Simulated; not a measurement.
## As_C in C (Fd-3m), charge 0

How does the lattice of C (Fd-3m) respond to As_C at charge 0, and which states lie at the filling edge? The model is a cell of 128 host atoms with 1 C taken out and 1 As put in.

Calculated with an electronic-structure code; plane-wave PAW DFT, PBEsol; relaxation and single points of a defect supercell.

## Step 1: Set-up

The cell holds 128 atoms: 127 C and 1 As. Its edges and angles: a = 10.052 Å, b = 10.052 Å, c = 10.052 Å, α = 60.0°, β = 60.0°, γ = 60.0°. It derives from C (space group Fd-3m). Nearest the centre at fractional (0.500, 0.500, 0.500): As85 at 0.00 Å, C86 at 1.54 Å, C54 at 1.54 Å, C78 at 1.54 Å, C84 at 1.54 Å, C53 at 2.51 Å, C55 at 2.51 Å, C83 at 2.51 Å.

The host's dielectric constants go in as inputs: 5.87 for the electrons alone, 5.87 with the ions, from a response run on this crystal (DFPT, PBEsol) at that run's own cell.

The cell's shortest repeat is 10.1 Å.

Spin is on, and the cell's moment is fixed at 1 μB.

## Step 2: Geometry, PBEsol

Each atom starts 0.05 Å or so off its site in a random direction: a symmetric start keeps its symmetry, and would miss off-centre moves and Jahn–Teller distortions. Forces are taken at one point at (¼, ¼, ¼). The electron count is odd, so at least one spin is unpaired; this run locks the moment at 1 μB.

q0_M1.relax/input.yaml reads:

```yaml
crystal:
  lattice:
    - [0.0, 7.10752372, 7.10752372]
    - [7.10752372, 0.0, 7.10752372]
    - [7.10752372, 7.10752372, 0.0]
  atoms:
    - { symbol: C, position: [0.0, 0.0, 0.0] }
    - { symbol: C, position: [0.0625, 0.0625, 0.0625] }
[... 19 atom lines left out ...]
    - { symbol: C, position: [0.0625, 0.5625, 0.5625] }
[... 1 atom line left out ...]
    - { symbol: C, position: [0.0625, 0.5625, 0.8125] }
[... 21 atom lines left out ...]
    - { symbol: C, position: [0.3125, 0.3125, 0.5625] }
    - { symbol: C, position: [0.25, 0.25, 0.75] }
    - { symbol: C, position: [0.3125, 0.3125, 0.8125] }
[... 3 atom lines left out ...]
    - { symbol: C, position: [0.3125, 0.5625, 0.3125] }
    - { symbol: C, position: [0.25, 0.5, 0.5] }
    - { symbol: C, position: [0.3125, 0.5625, 0.5625] }
    - { symbol: C, position: [0.25, 0.5, 0.75] }
    - { symbol: C, position: [0.3125, 0.5625, 0.8125] }
[... 2 atom lines left out ...]
    - { symbol: C, position: [0.25, 0.75, 0.25] }
    - { symbol: C, position: [0.3125, 0.8125, 0.3125] }
    - { symbol: C, position: [0.25, 0.75, 0.5] }
    - { symbol: C, position: [0.3125, 0.8125, 0.5625] }
    - { symbol: C, position: [0.25, 0.75, 0.75] }
[... 6 atom lines left out ...]
    - { symbol: C, position: [0.5625, 0.0625, 0.5625] }
[... 1 atom line left out ...]
    - { symbol: C, position: [0.5625, 0.0625, 0.8125] }
[... 3 atom lines left out ...]
    - { symbol: C, position: [0.5625, 0.3125, 0.3125] }
    - { symbol: C, position: [0.5, 0.25, 0.5] }
    - { symbol: C, position: [0.5625, 0.3125, 0.5625] }
    - { symbol: C, position: [0.5, 0.25, 0.75] }
    - { symbol: C, position: [0.5625, 0.3125, 0.8125] }
[... 1 atom line left out ...]
    - { symbol: C, position: [0.5625, 0.5625, 0.0625] }
    - { symbol: C, position: [0.5, 0.5, 0.25] }
    - { symbol: C, position: [0.5625, 0.5625, 0.3125] }
    - { symbol: As, position: [0.5, 0.5, 0.5] }
    - { symbol: C, position: [0.5625, 0.5625, 0.5625] }
    - { symbol: C, position: [0.5, 0.5, 0.75] }
    - { symbol: C, position: [0.5625, 0.5625, 0.8125] }
[... 1 atom line left out ...]
    - { symbol: C, position: [0.5625, 0.8125, 0.0625] }
    - { symbol: C, position: [0.5, 0.75, 0.25] }
    - { symbol: C, position: [0.5625, 0.8125, 0.3125] }
    - { symbol: C, position: [0.5, 0.75, 0.5] }
    - { symbol: C, position: [0.5625, 0.8125, 0.5625] }
[... 7 atom lines left out ...]
    - { symbol: C, position: [0.8125, 0.0625, 0.5625] }
[... 4 atom lines left out ...]
    - { symbol: C, position: [0.75, 0.25, 0.25] }
    - { symbol: C, position: [0.8125, 0.3125, 0.3125] }
    - { symbol: C, position: [0.75, 0.25, 0.5] }
    - { symbol: C, position: [0.8125, 0.3125, 0.5625] }
    - { symbol: C, position: [0.75, 0.25, 0.75] }
[... 2 atom lines left out ...]
    - { symbol: C, position: [0.8125, 0.5625, 0.0625] }
    - { symbol: C, position: [0.75, 0.5, 0.25] }
    - { symbol: C, position: [0.8125, 0.5625, 0.3125] }
    - { symbol: C, position: [0.75, 0.5, 0.5] }
[... 5 atom lines left out ...]
    - { symbol: C, position: [0.75, 0.75, 0.25] }
[... 4 atom lines left out ...]
    - { symbol: C, position: [0.8125, 0.8125, 0.8125] }
  host:
    repeats: [4, 4, 4]
    atoms:
      - { symbol: C, position: [0.0, 0.0, 0.0] }
      - { symbol: C, position: [0.25, 0.25, 0.25] }
basis:
  ecutwfc: 420
  xc_grid: 2
hamiltonian:
  xc: pbesol
  pseudopotentials: { kind: paw, paw: { folder: soft_1 }, xc_functional: pbe }
kpoints:
  mp_grid: { grid: [1, 1, 1], shift: [0.25, 0.25, 0.25] }
magnetization:
  spin_polarized: true
  initial_magnetization: 1
  spin_locking: { lock_magnetization: hard }
scf:
  occupations: { method: fixed }
  max_iter: 80
output:
  forces: true
  charged_corrections:
    epsilon: 5.87
    static_epsilon: 5.87
    defect_position: [0.5, 0.5, 0.5]
relax:
  f_tol: 0.02
  max_steps: 80
  random_displacement: { amplitude: 0.05, seed: 2110 }
checkpoint:
  write: "../q0_M1.relax.run"
  compress: false
  write_wavefunctions: true
  write_every: 100000
```

Run with:

```sh
> dft run input.yaml --threads 4 --pin off --max-ram 7536MiB --backend cpu --events-out ev --progress --plain --runs-dir out
```

Numbers of over 12 decimals in the logs are rounded to 6 here.

Output:

```text
[... repeated set-up lines and file paths are left out, and long positions are rounded to six places ...]
Engine: dft, aarch64-unknown-linux-gnu
Pseudopotentials: kind: paw
Pseudopotential: C, paw, valence charge 4, recommended cutoff 420 eV (normal), soft_1/C.paw
Pseudopotential: As, paw, valence charge 15, recommended cutoff 420 eV (normal), soft_1/As.paw
Functional definition: PBEsol
  exchange = pbesol_x
  correlation = pbesol_c
Crystal: 128 atoms, lattice volume = 718.100 Å³
Basis set: ecut = 420 eV, 14163 PW (Γ), exchange–correlation on 144×144×144 points (8 copies of the dense FFT grid, shifted against one another)
Bands: 390, of which v1, the nominal top of the filled ones, is band 262 counted from 1 (261 counted from 0)
Symmetry: 1 space group operations
k-points: 1
Non-local potential: C, projectors of the file, l = 0: 2, l = 1: 2, l = 2: 1
Non-local potential: As, projectors of the file, l = 0: 2, l = 1: 2, l = 2: 3, l = 3: 1
PAW form: soft (Blöchl's): semilocal exchange-correlation on the pseudo side does not see the compensation charge
PAW frozen core: C, regenerated for the run's functional, and the local potential with it (the file was generated under x = pbe(κ = 0.804, μ = 0.219515), c = pbe(β = 0.066725))
PAW frozen core: As, regenerated for the run's functional, and the local potential with it (the file was generated under x = pbe(κ = 0.804, μ = 0.219515), c = pbe(β = 0.066725))
PAW one-centre angular grid: C, 110 points (default); XC on 64 Gauss nodes
PAW one-centre angular grid: As, 590 points (default); XC on 64 Gauss nodes
Initial density: superposition of atomic densities (chi_scale 0.1, normalization cell)
Starting moments: Σ|m| = 1 μB on 128 of 128 sites
Initial wavefunctions: pseudopotential atomic-orbital guess
Functional: x = pbesol(κ = 0.804, μ = 0.123457), c = pbesol(β = 0.046)
SCF iter   1: F=—  HF=-36152.162340 eV  |F-HF|=—  |Δ(HF+E_count)|=         —  Δρ=7.18e-2 (↑7.15e-2 ↓7.18e-2)  dr2=1.04e2  dr2_m=7.17e-3  M=1.000 μB ∫|m|=1.000 μB  β_m=0.30  ethr=3.10e-3  ⟨swp⟩=4.0  Hψ=2634  notcnv=0  defer=240
preconditioner: auto → Resta (q_TF=auto, 2.588 Å⁻¹)  ε∞=4.3  [insulator: Δε(μ)=0.157 eV  Ē_g=17.269 eV  n_scr=180 (ndim 8)  ℏωp=31.4 eV  f_vac=0.000  ε∞_Penn≈4.3]
spin=Collinear: Resta preconditioning applied to the charge; magnetization (m = ρ↑ − ρ↓) channel mixes plain (no charge-response kernel on spin).
SCF iter   2: F=—  HF=-36133.030218 eV  |F-HF|=—  |Δ(HF+E_count)|=    1.91e1  Δρ=5.18e-2 (↑5.15e-2 ↓5.18e-2)  dr2=5.47e1  dr2_m=4.42e-3  M=1.000 μB ∫|m|=1.002 μB  β_m=0.65  ethr=3.10e-3  ⟨swp⟩=2.0  Hψ=1326  notcnv=0  defer=240
SCF iter   3: F=—  HF=-36111.682446 eV  |F-HF|=—  |Δ(HF+E_count)|=    2.13e1  Δρ=3.96e-3 (↑3.96e-3 ↓3.96e-3)  dr2=2.29e-1  dr2_m=5.33e-4  M=1.000 μB ∫|m|=1.035 μB  β_m=0.74  ethr=3.10e-3  ⟨swp⟩=3.0  Hψ=1089  notcnv=0  defer=248
SCF iter   4: F=—  HF=-36111.801084 eV  |F-HF|=—  |Δ(HF+E_count)|=   1.19e-1  Δρ=1.39e-3 (↑1.39e-3 ↓1.38e-3)  dr2=2.75e-2  dr2_m=2.91e-5  M=1.000 μB ∫|m|=1.042 μB  β_m=0.83  ethr=4.38e-5  ⟨swp⟩=4.0  Hψ=1316  notcnv=0  defer=253
SCF iter   5: F=—  HF=-36111.818434 eV  |F-HF|=—  |Δ(HF+E_count)|=   1.74e-2  Δρ=2.10e-4 (↑2.09e-4 ↓2.10e-4)  dr2=9.24e-4  dr2_m=7.96e-7  M=1.000 μB ∫|m|=1.044 μB  β_m=0.82  ethr=5.26e-6  ⟨swp⟩=2.0  Hψ=1067  notcnv=0  defer=253
SCF iter   6: F=—  HF=-36111.818004 eV  |F-HF|=—  |Δ(HF+E_count)|=   4.30e-4  Δρ=6.35e-5 (↑6.35e-5 ↓6.14e-5)  dr2=6.84e-5  dr2_m=4.30e-7  M=1.000 μB ∫|m|=1.044 μB  β_m=0.85  ethr=1.77e-7  ⟨swp⟩=2.0  Hψ=1067  notcnv=0  defer=253
SCF iter   7: F=-36111.818023 eV  HF=-36111.818030 eV  |F-HF|=7.04e-6  |Δ(HF+E_count)|=   2.59e-5  Δρ=1.72e-5 (↑1.72e-5 ↓1.69e-5)  dr2=5.40e-6  dr2_m=5.42e-9  M=1.000 μB ∫|m|=1.044 μB  ethr=1.91e-9  ⟨swp⟩=4.0  Hψ=2087  notcnv=0
SCF 1 converged in 7 iterations: F = -36111.818023 eV  dr2 = 5.40e-6
  greatest PAW one-centre occupation: 1.000 electrons in one spin orbital (limit 2), on the As atom at site 84 (counted from 0), in its partial waves of l = 2
relax step   1: F+E_penalty+E_count = -36111.81802275 eV  Δ(F+E_penalty+E_count) = +0.000e0 eV  max|allowed force component| = 1.502e1 eV/Å  Δτ_max = 0.0000 Å  (7 SCF iters, dr2 threshold 1.00e-5 eV, accepted)
[... the SCF cycles and remarks between the steps are left out from here to the last step ...]
relax step   2: F+E_penalty+E_count = -36122.87253996 eV  Δ(F+E_penalty+E_count) = -1.105e1 eV  max|allowed force component| = 5.485e0 eV/Å  Δτ_max = 0.1475 Å  (6 SCF iters, dr2 threshold 1.00e-4 eV, accepted)
relax step   3: F+E_penalty+E_count = -36125.13600597 eV  Δ(F+E_penalty+E_count) = -2.263e0 eV  max|allowed force component| = 6.728e-1 eV/Å  Δτ_max = 0.1264 Å  (7 SCF iters, dr2 threshold 1.00e-4 eV, accepted)
relax step   4: F+E_penalty+E_count = -36124.86775642 eV  Δ(F+E_penalty+E_count) = +2.682e-1 eV  max|allowed force component| = 2.302e0 eV/Å  Δτ_max = 0.0785 Å  (6 SCF iters, dr2 threshold 2.83e-5 eV, rejected (line search))
relax step   5: F+E_penalty+E_count = -36125.17179894 eV  Δ(F+E_penalty+E_count) = -3.579e-2 eV  max|allowed force component| = 1.011e-1 eV/Å  Δτ_max = 0.0169 Å  (8 SCF iters, accepted)
relax step   6: F+E_penalty+E_count = -36125.17228727 eV  Δ(F+E_penalty+E_count) = -4.883e-4 eV  max|allowed force component| = 8.248e-2 eV/Å  Δτ_max = 0.0022 Å  (5 SCF iters, dr2 threshold 6.38e-7 eV, accepted)
relax step   7: F+E_penalty+E_count = -36125.17361535 eV  Δ(F+E_penalty+E_count) = -1.328e-3 eV  max|allowed force component| = 1.380e-1 eV/Å  Δτ_max = 0.0075 Å  (6 SCF iters, dr2 threshold 4.25e-7 eV, accepted)
relax step   8: F+E_penalty+E_count = -36125.17678759 eV  Δ(F+E_penalty+E_count) = -3.172e-3 eV  max|allowed force component| = 2.838e-1 eV/Å  Δτ_max = 0.0078 Å  (5 SCF iters, dr2 threshold 1.27e-5 eV, accepted)
relax step   9: F+E_penalty+E_count = -36125.18539759 eV  Δ(F+E_penalty+E_count) = -8.610e-3 eV  max|allowed force component| = 4.639e-1 eV/Å  Δτ_max = 0.0131 Å  (5 SCF iters, dr2 threshold 8.06e-5 eV, accepted)
relax step  10: F+E_penalty+E_count = -36125.20005216 eV  Δ(F+E_penalty+E_count) = -1.465e-2 eV  max|allowed force component| = 4.637e-1 eV/Å  Δτ_max = 0.0126 Å  (4 SCF iters, dr2 threshold 1.00e-4 eV, accepted)
relax step  11: F+E_penalty+E_count = -36123.87054193 eV  Δ(F+E_penalty+E_count) = +1.330e0 eV  max|allowed force component| = 5.067e0 eV/Å  Δτ_max = 0.1993 Å  (6 SCF iters, dr2 threshold 1.00e-4 eV, rejected (line search))
relax step  12: F+E_penalty+E_count = -36125.21862973 eV  Δ(F+E_penalty+E_count) = -1.858e-2 eV  max|allowed force component| = 3.908e-1 eV/Å  Δτ_max = 0.0166 Å  (9 SCF iters, accepted)
relax step  13: F+E_penalty+E_count = -36125.21461364 eV  Δ(F+E_penalty+E_count) = +4.016e-3 eV  max|allowed force component| = 3.832e-1 eV/Å  Δτ_max = 0.0366 Å  (4 SCF iters, dr2 threshold 1.00e-4 eV, rejected (line search))
relax step  14: F+E_penalty+E_count = -36125.22502397 eV  Δ(F+E_penalty+E_count) = -6.394e-3 eV  max|allowed force component| = 6.291e-2 eV/Å  Δτ_max = 0.0164 Å  (7 SCF iters, accepted)
relax step  15: F+E_penalty+E_count = -36125.22542097 eV  Δ(F+E_penalty+E_count) = -3.970e-4 eV  max|allowed force component| = 3.152e-2 eV/Å  Δτ_max = 0.0023 Å  (6 SCF iters, accepted)
relax step  16: F+E_penalty+E_count = -36125.20880722 eV  Δ(F+E_penalty+E_count) = +1.661e-2 eV  max|allowed force component| = 3.731e-1 eV/Å  Δτ_max = 0.0235 Å  (7 SCF iters, rejected (line search))
SCF iter   1: F=—  HF=-36125.229165 eV  |F-HF|=—  |Δ(HF+E_count)|=         —  Δρ=7.09e-4 (↑7.09e-4 ↓6.54e-4)  dr2=9.71e-3  dr2_m=2.08e-4  M=1.000 μB ∫|m|=1.053 μB  β_m=0.30  ethr=1.86e-5  ⟨swp⟩=6.0  Hψ=1492  notcnv=0  defer=253
SCF iter   2: F=—  HF=-36125.227484 eV  |F-HF|=—  |Δ(HF+E_count)|=   1.68e-3  Δρ=4.99e-4 (↑4.99e-4 ↓4.53e-4)  dr2=4.26e-3  dr2_m=1.21e-4  M=1.000 μB ∫|m|=1.053 μB  β_m=0.61  ethr=1.86e-6  ⟨swp⟩=1.5  Hψ=797  notcnv=0  defer=250
SCF iter   3: F=—  HF=-36125.226223 eV  |F-HF|=—  |Δ(HF+E_count)|=   1.26e-3  Δρ=7.40e-5 (↑7.40e-5 ↓5.27e-5)  dr2=4.85e-5  dr2_m=5.45e-6  M=1.000 μB ∫|m|=1.053 μB  β_m=0.66  ethr=8.14e-7  ⟨swp⟩=2.0  Hψ=1061  notcnv=0  defer=249
SCF iter   4: F=—  HF=-36125.225546 eV  |F-HF|=—  |Δ(HF+E_count)|=   6.77e-4  Δρ=2.35e-5 (↑2.35e-5 ↓1.67e-5)  dr2=4.85e-6  dr2_m=5.94e-7  M=1.000 μB ∫|m|=1.053 μB  β_m=0.80  ethr=9.27e-9  ⟨swp⟩=2.5  Hψ=1058  notcnv=0  defer=246
SCF iter   5: F=—  HF=-36125.225547 eV  |F-HF|=—  |Δ(HF+E_count)|=   9.25e-7  Δρ=3.47e-6 (↑3.47e-6 ↓3.17e-6)  dr2=1.98e-7  dr2_m=1.36e-8  M=1.000 μB ∫|m|=1.053 μB  β_m=0.82  ethr=9.27e-10  ⟨swp⟩=2.0  Hψ=1057  notcnv=0  defer=246
iter 6 did not close the SCF: its close was put off for a magnetic moment that had not settled (scf_convergence_deferred on its scf_iter line)
SCF iter   6: F=-36125.225547 eV  HF=-36125.225547 eV  |F-HF|=7.23e-9  |Δ(HF+E_count)|=   1.34e-8  Δρ=1.14e-6 (↑1.14e-6 ↓9.89e-7)  dr2=1.88e-8  dr2_m=1.08e-9  M=1.000 μB ∫|m|=1.053 μB  β_m=0.87  ethr=1.91e-11  ⟨swp⟩=4.0  Hψ=1863  notcnv=0
SCF iter   7: F=-36125.225547 eV  HF=-36125.225547 eV  |F-HF|=5.57e-9  |Δ(HF+E_count)|=   3.57e-9  Δρ=3.51e-7 (↑3.47e-7 ↓3.51e-7)  dr2=2.74e-9  dr2_m=8.11e-11  M=1.000 μB ∫|m|=1.053 μB  ethr=3.59e-12  ⟨swp⟩=1.0  Hψ=1846  notcnv=0
SCF 17 converged in 7 iterations: F = -36125.225547 eV  dr2 = 2.74e-9
relax step  17: F+E_penalty+E_count = -36125.22554735 eV  Δ(F+E_penalty+E_count) = -1.264e-4 eV  max|allowed force component| = 9.036e-3 eV/Å  Δτ_max = 0.0021 Å  (7 SCF iters, accepted)
NSCF: frozen V_eff on 1 k-points
the band table was solved once a step of the walk had ended and its energy, with any forces and stress, was formed, with the checks that follow a solve (3611 applications of the Hamiltonian). They found nothing against the state; [...]
SCF converged after 7 iterations
Stability checked in part: among states of this total moment the steps that led to this state did not find it unstable. No probe was made; neither looks for a lower state of another moment (fixed_total_moment; see scf.lower_state_search)
Magnetization: 1.0000 μB (262.0000 up, 261.0000 down)
Absolute magnetization: 1.0572 μB (∫|ρ↑−ρ↓|, with the PAW one-centre terms)
Spin contamination: 0.0005 ħ² per cell (⟨S²⟩ above its minimum at these occupations)
Per-site moments (μB) at R_I (Å): [(0.00113035, 0.633858), (0.00303624, 0.634618), (0.000663853, 0.633564), [... 125 left out ...]
Free energy (F): -36125.225547 eV
Harris-Foulkes:  -36125.225547 eV  (|F-HF|=5.57e-9)
Internal energy: -36125.225547 eV  (E = F + TS)
E sigma→0 (E₀):  -36125.225547 eV
Fermi energy:    17.935316 (↑ 17.935316, ↓ 13.602968) eV
--- Per-component energies (eV) ---
  E_band       = 2192.908828
  E_kinetic    = 11594.882715
  E_local      = -8985.884475  (includes V_loc(G=0)·N_el)
  E_nonlocal   = 2533.034692
  E_hartree    = 2862.854242
  E_xc         = -6113.887342
  E_vxc        = -7562.655117  (∫ρ·V_xc dr)
  E_paw        = -14179.139390  (= ΣΔE_a)
  E_vpaw       = -1112.178201  (= ΣTr[D̂ρ^β])
  E_aug_tail   = 0.002587  (compensation charges beyond the density's cutoff)
  E_ewald      = -23840.734769
  E_core_change = 3.646192  (= ΣΔE_core)
  E_smearing   = -0.000000  (= −TS)
  E_closure    = 0.000000  (closes the sum)
  Σ components = -36125.225547   (vs F -36125.225547, Δ=0.00e0)
--- Forces (eV/Å), atoms counted from 1 ---
  atom   1  C     -0.00189319    -0.00043460    -0.00240552
  atom   2  C     -0.00018879     0.00036693     0.00074338
  [... 50 atoms left out ...]
  atom  53  C     -0.00067771    -0.00042101     0.00279724
  atom  54  C      0.00084718    -0.00903612    -0.00250453
  atom  55  C      0.00799609    -0.00045751    -0.00432653
  [... 5 atoms left out ...]
  atom  61  C      0.00322622    -0.00175812    -0.00143060
  [... 16 atoms left out ...]
  atom  78  C      0.00138755     0.00142701    -0.00069114
  atom  79  C     -0.00026884    -0.00015840     0.00207488
  [... 4 atoms left out ...]
  atom  84  C      0.00312536    -0.00544451    -0.00417266
  atom  85  As    -0.00521506     0.00544256     0.00718245
  atom  86  C      0.00315795     0.00572217     0.00351982
  atom  87  C      0.00321009     0.00248915    -0.00052105
  [... 41 atoms left out ...]
  max |Σ_I F_I| component: 1.10e-5 eV/Å
--- Band table (eV) ---
  k-point 0 ↑: bands = ["-22.4883", "-22.4883", "-22.4455", "-22.4031", [... 382 left out ...] "24.6534", "24.7102", "24.7235", "24.7237"]
  k-point 0 ↓: bands = ["-22.4806", "-22.4805", "-22.3955", "-22.3775", [... 382 left out ...] "24.6668", "24.7330", "24.7393", "24.7395"]
--- Relaxed structure (17 steps of the walk, 13 accepted, 0 SCFs on fresh bases) ---
  F+E_penalty+E_count = -36125.22554735 eV   max|allowed force component| = 9.036e-3 eV/Å
  atoms:
    - { symbol: C, position: [-0.000197, -0.000534, 0.000318] }
    - { symbol: C, position: [0.062383, 0.062039, 0.062903] }
    [... 50 atoms left out ...]
    - { symbol: C, position: [0.244122, 0.500403, 0.501288] }
    - { symbol: C, position: [0.282516, 0.572960, 0.573860] }
    - { symbol: C, position: [0.242622, 0.501208, 0.755344] }
    [... 5 atoms left out ...]
    - { symbol: C, position: [0.242611, 0.754481, 0.502089] }
    [... 16 atoms left out ...]
    - { symbol: C, position: [0.573304, 0.282189, 0.573814] }
    - { symbol: C, position: [0.501562, 0.242259, 0.755339] }
    [... 4 atoms left out ...]
    - { symbol: C, position: [0.573348, 0.572963, 0.283025] }
    - { symbol: As, position: [0.497284, 0.496978, 0.497829] }
    - { symbol: C, position: [0.570042, 0.569737, 0.570559] }
    - { symbol: C, position: [0.500170, 0.499834, 0.754258] }
    [... 41 atoms left out ...]
```

Elapsed: 8.5 min, on 4 threads of Arm Neoverse V1, shared host; peak memory 3.4 GiB; 33 min of CPU time.

Relaxation path:

```
step  energy less that of the first step (eV)  largest force component (eV/Å)
   1                                   0.0000                         15.0189
   2                                 -11.0545                          5.4854
   3                                 -13.3180                          0.6728
   4                                 -13.0497                          2.3020
   5                                 -13.3538                          0.1011
   6                                 -13.3543                          0.0825
   7                                 -13.3556                          0.1380
   8                                 -13.3588                          0.2838
   9                                 -13.3674                          0.4639
  10                                 -13.3820                          0.4637
  11                                 -12.0525                          5.0669
  12                                 -13.4006                          0.3908
  13                                 -13.3966                          0.3832
  14                                 -13.4070                          0.0629
  15                                 -13.4074                          0.0315
  16                                 -13.3908                          0.3731
  17                                 -13.4075                          0.0090
```

Relaxation steps 4, 11, 13, 16 were tried and not accepted.

The atoms that moved most (Å, from the sites as typed, ahead of the random displacement, the mean shift of all atoms taken out):

```csv
atom,dx,dy,dz,length
C84,-0.134,-0.134,0.156,0.245
C54,0.156,-0.134,-0.134,0.245
C78,-0.134,0.156,-0.134,0.245
C86,0.110,0.110,0.110,0.190
C91,-0.016,-0.039,0.048,0.064
C79,-0.016,0.048,-0.039,0.064
C61,0.048,-0.039,-0.016,0.064
C109,-0.039,0.048,-0.016,0.064
```

The largest force component ends at 0.0090 eV/Å, within the tolerance of 0.02 eV/Å. The energy fell by 13.41 eV, counted from the randomly displaced start.

Neighbours of As85 at the end:

| atom | distance (Å) |
| --- | --- |
| C54 | 1.764 |
| C78 | 1.764 |
| C84 | 1.765 |
| C86 | 1.791 |
| C53 | 2.511 |
| C83 | 2.511 |
| C77 | 2.511 |
| C61 | 2.575 |
| C55 | 2.575 |
| C91 | 2.575 |
| C79 | 2.575 |
| C115 | 2.575 |
| C109 | 2.575 |
| C87 | 2.607 |
| C117 | 2.607 |
| C93 | 2.607 |

(Part 1 of 2 ends here.)

[Logs are printed without paths, hosts, clocks, repeated set-up lines and the standing remarks that a program may print on its own settings, such as how far it seeks lower states.]

[Hosts, paths, dates, database ids (printed as entryN), source tags and the programs' standing remarks are cut or masked in the printed files.]

[A defect's name tells the site on which it was built; relaxed atoms can leave that site.]

[For some hosts the program warned that the k-mesh of the response run may be too coarse for force constants and the static dielectric constant; such warnings are not shown here.]
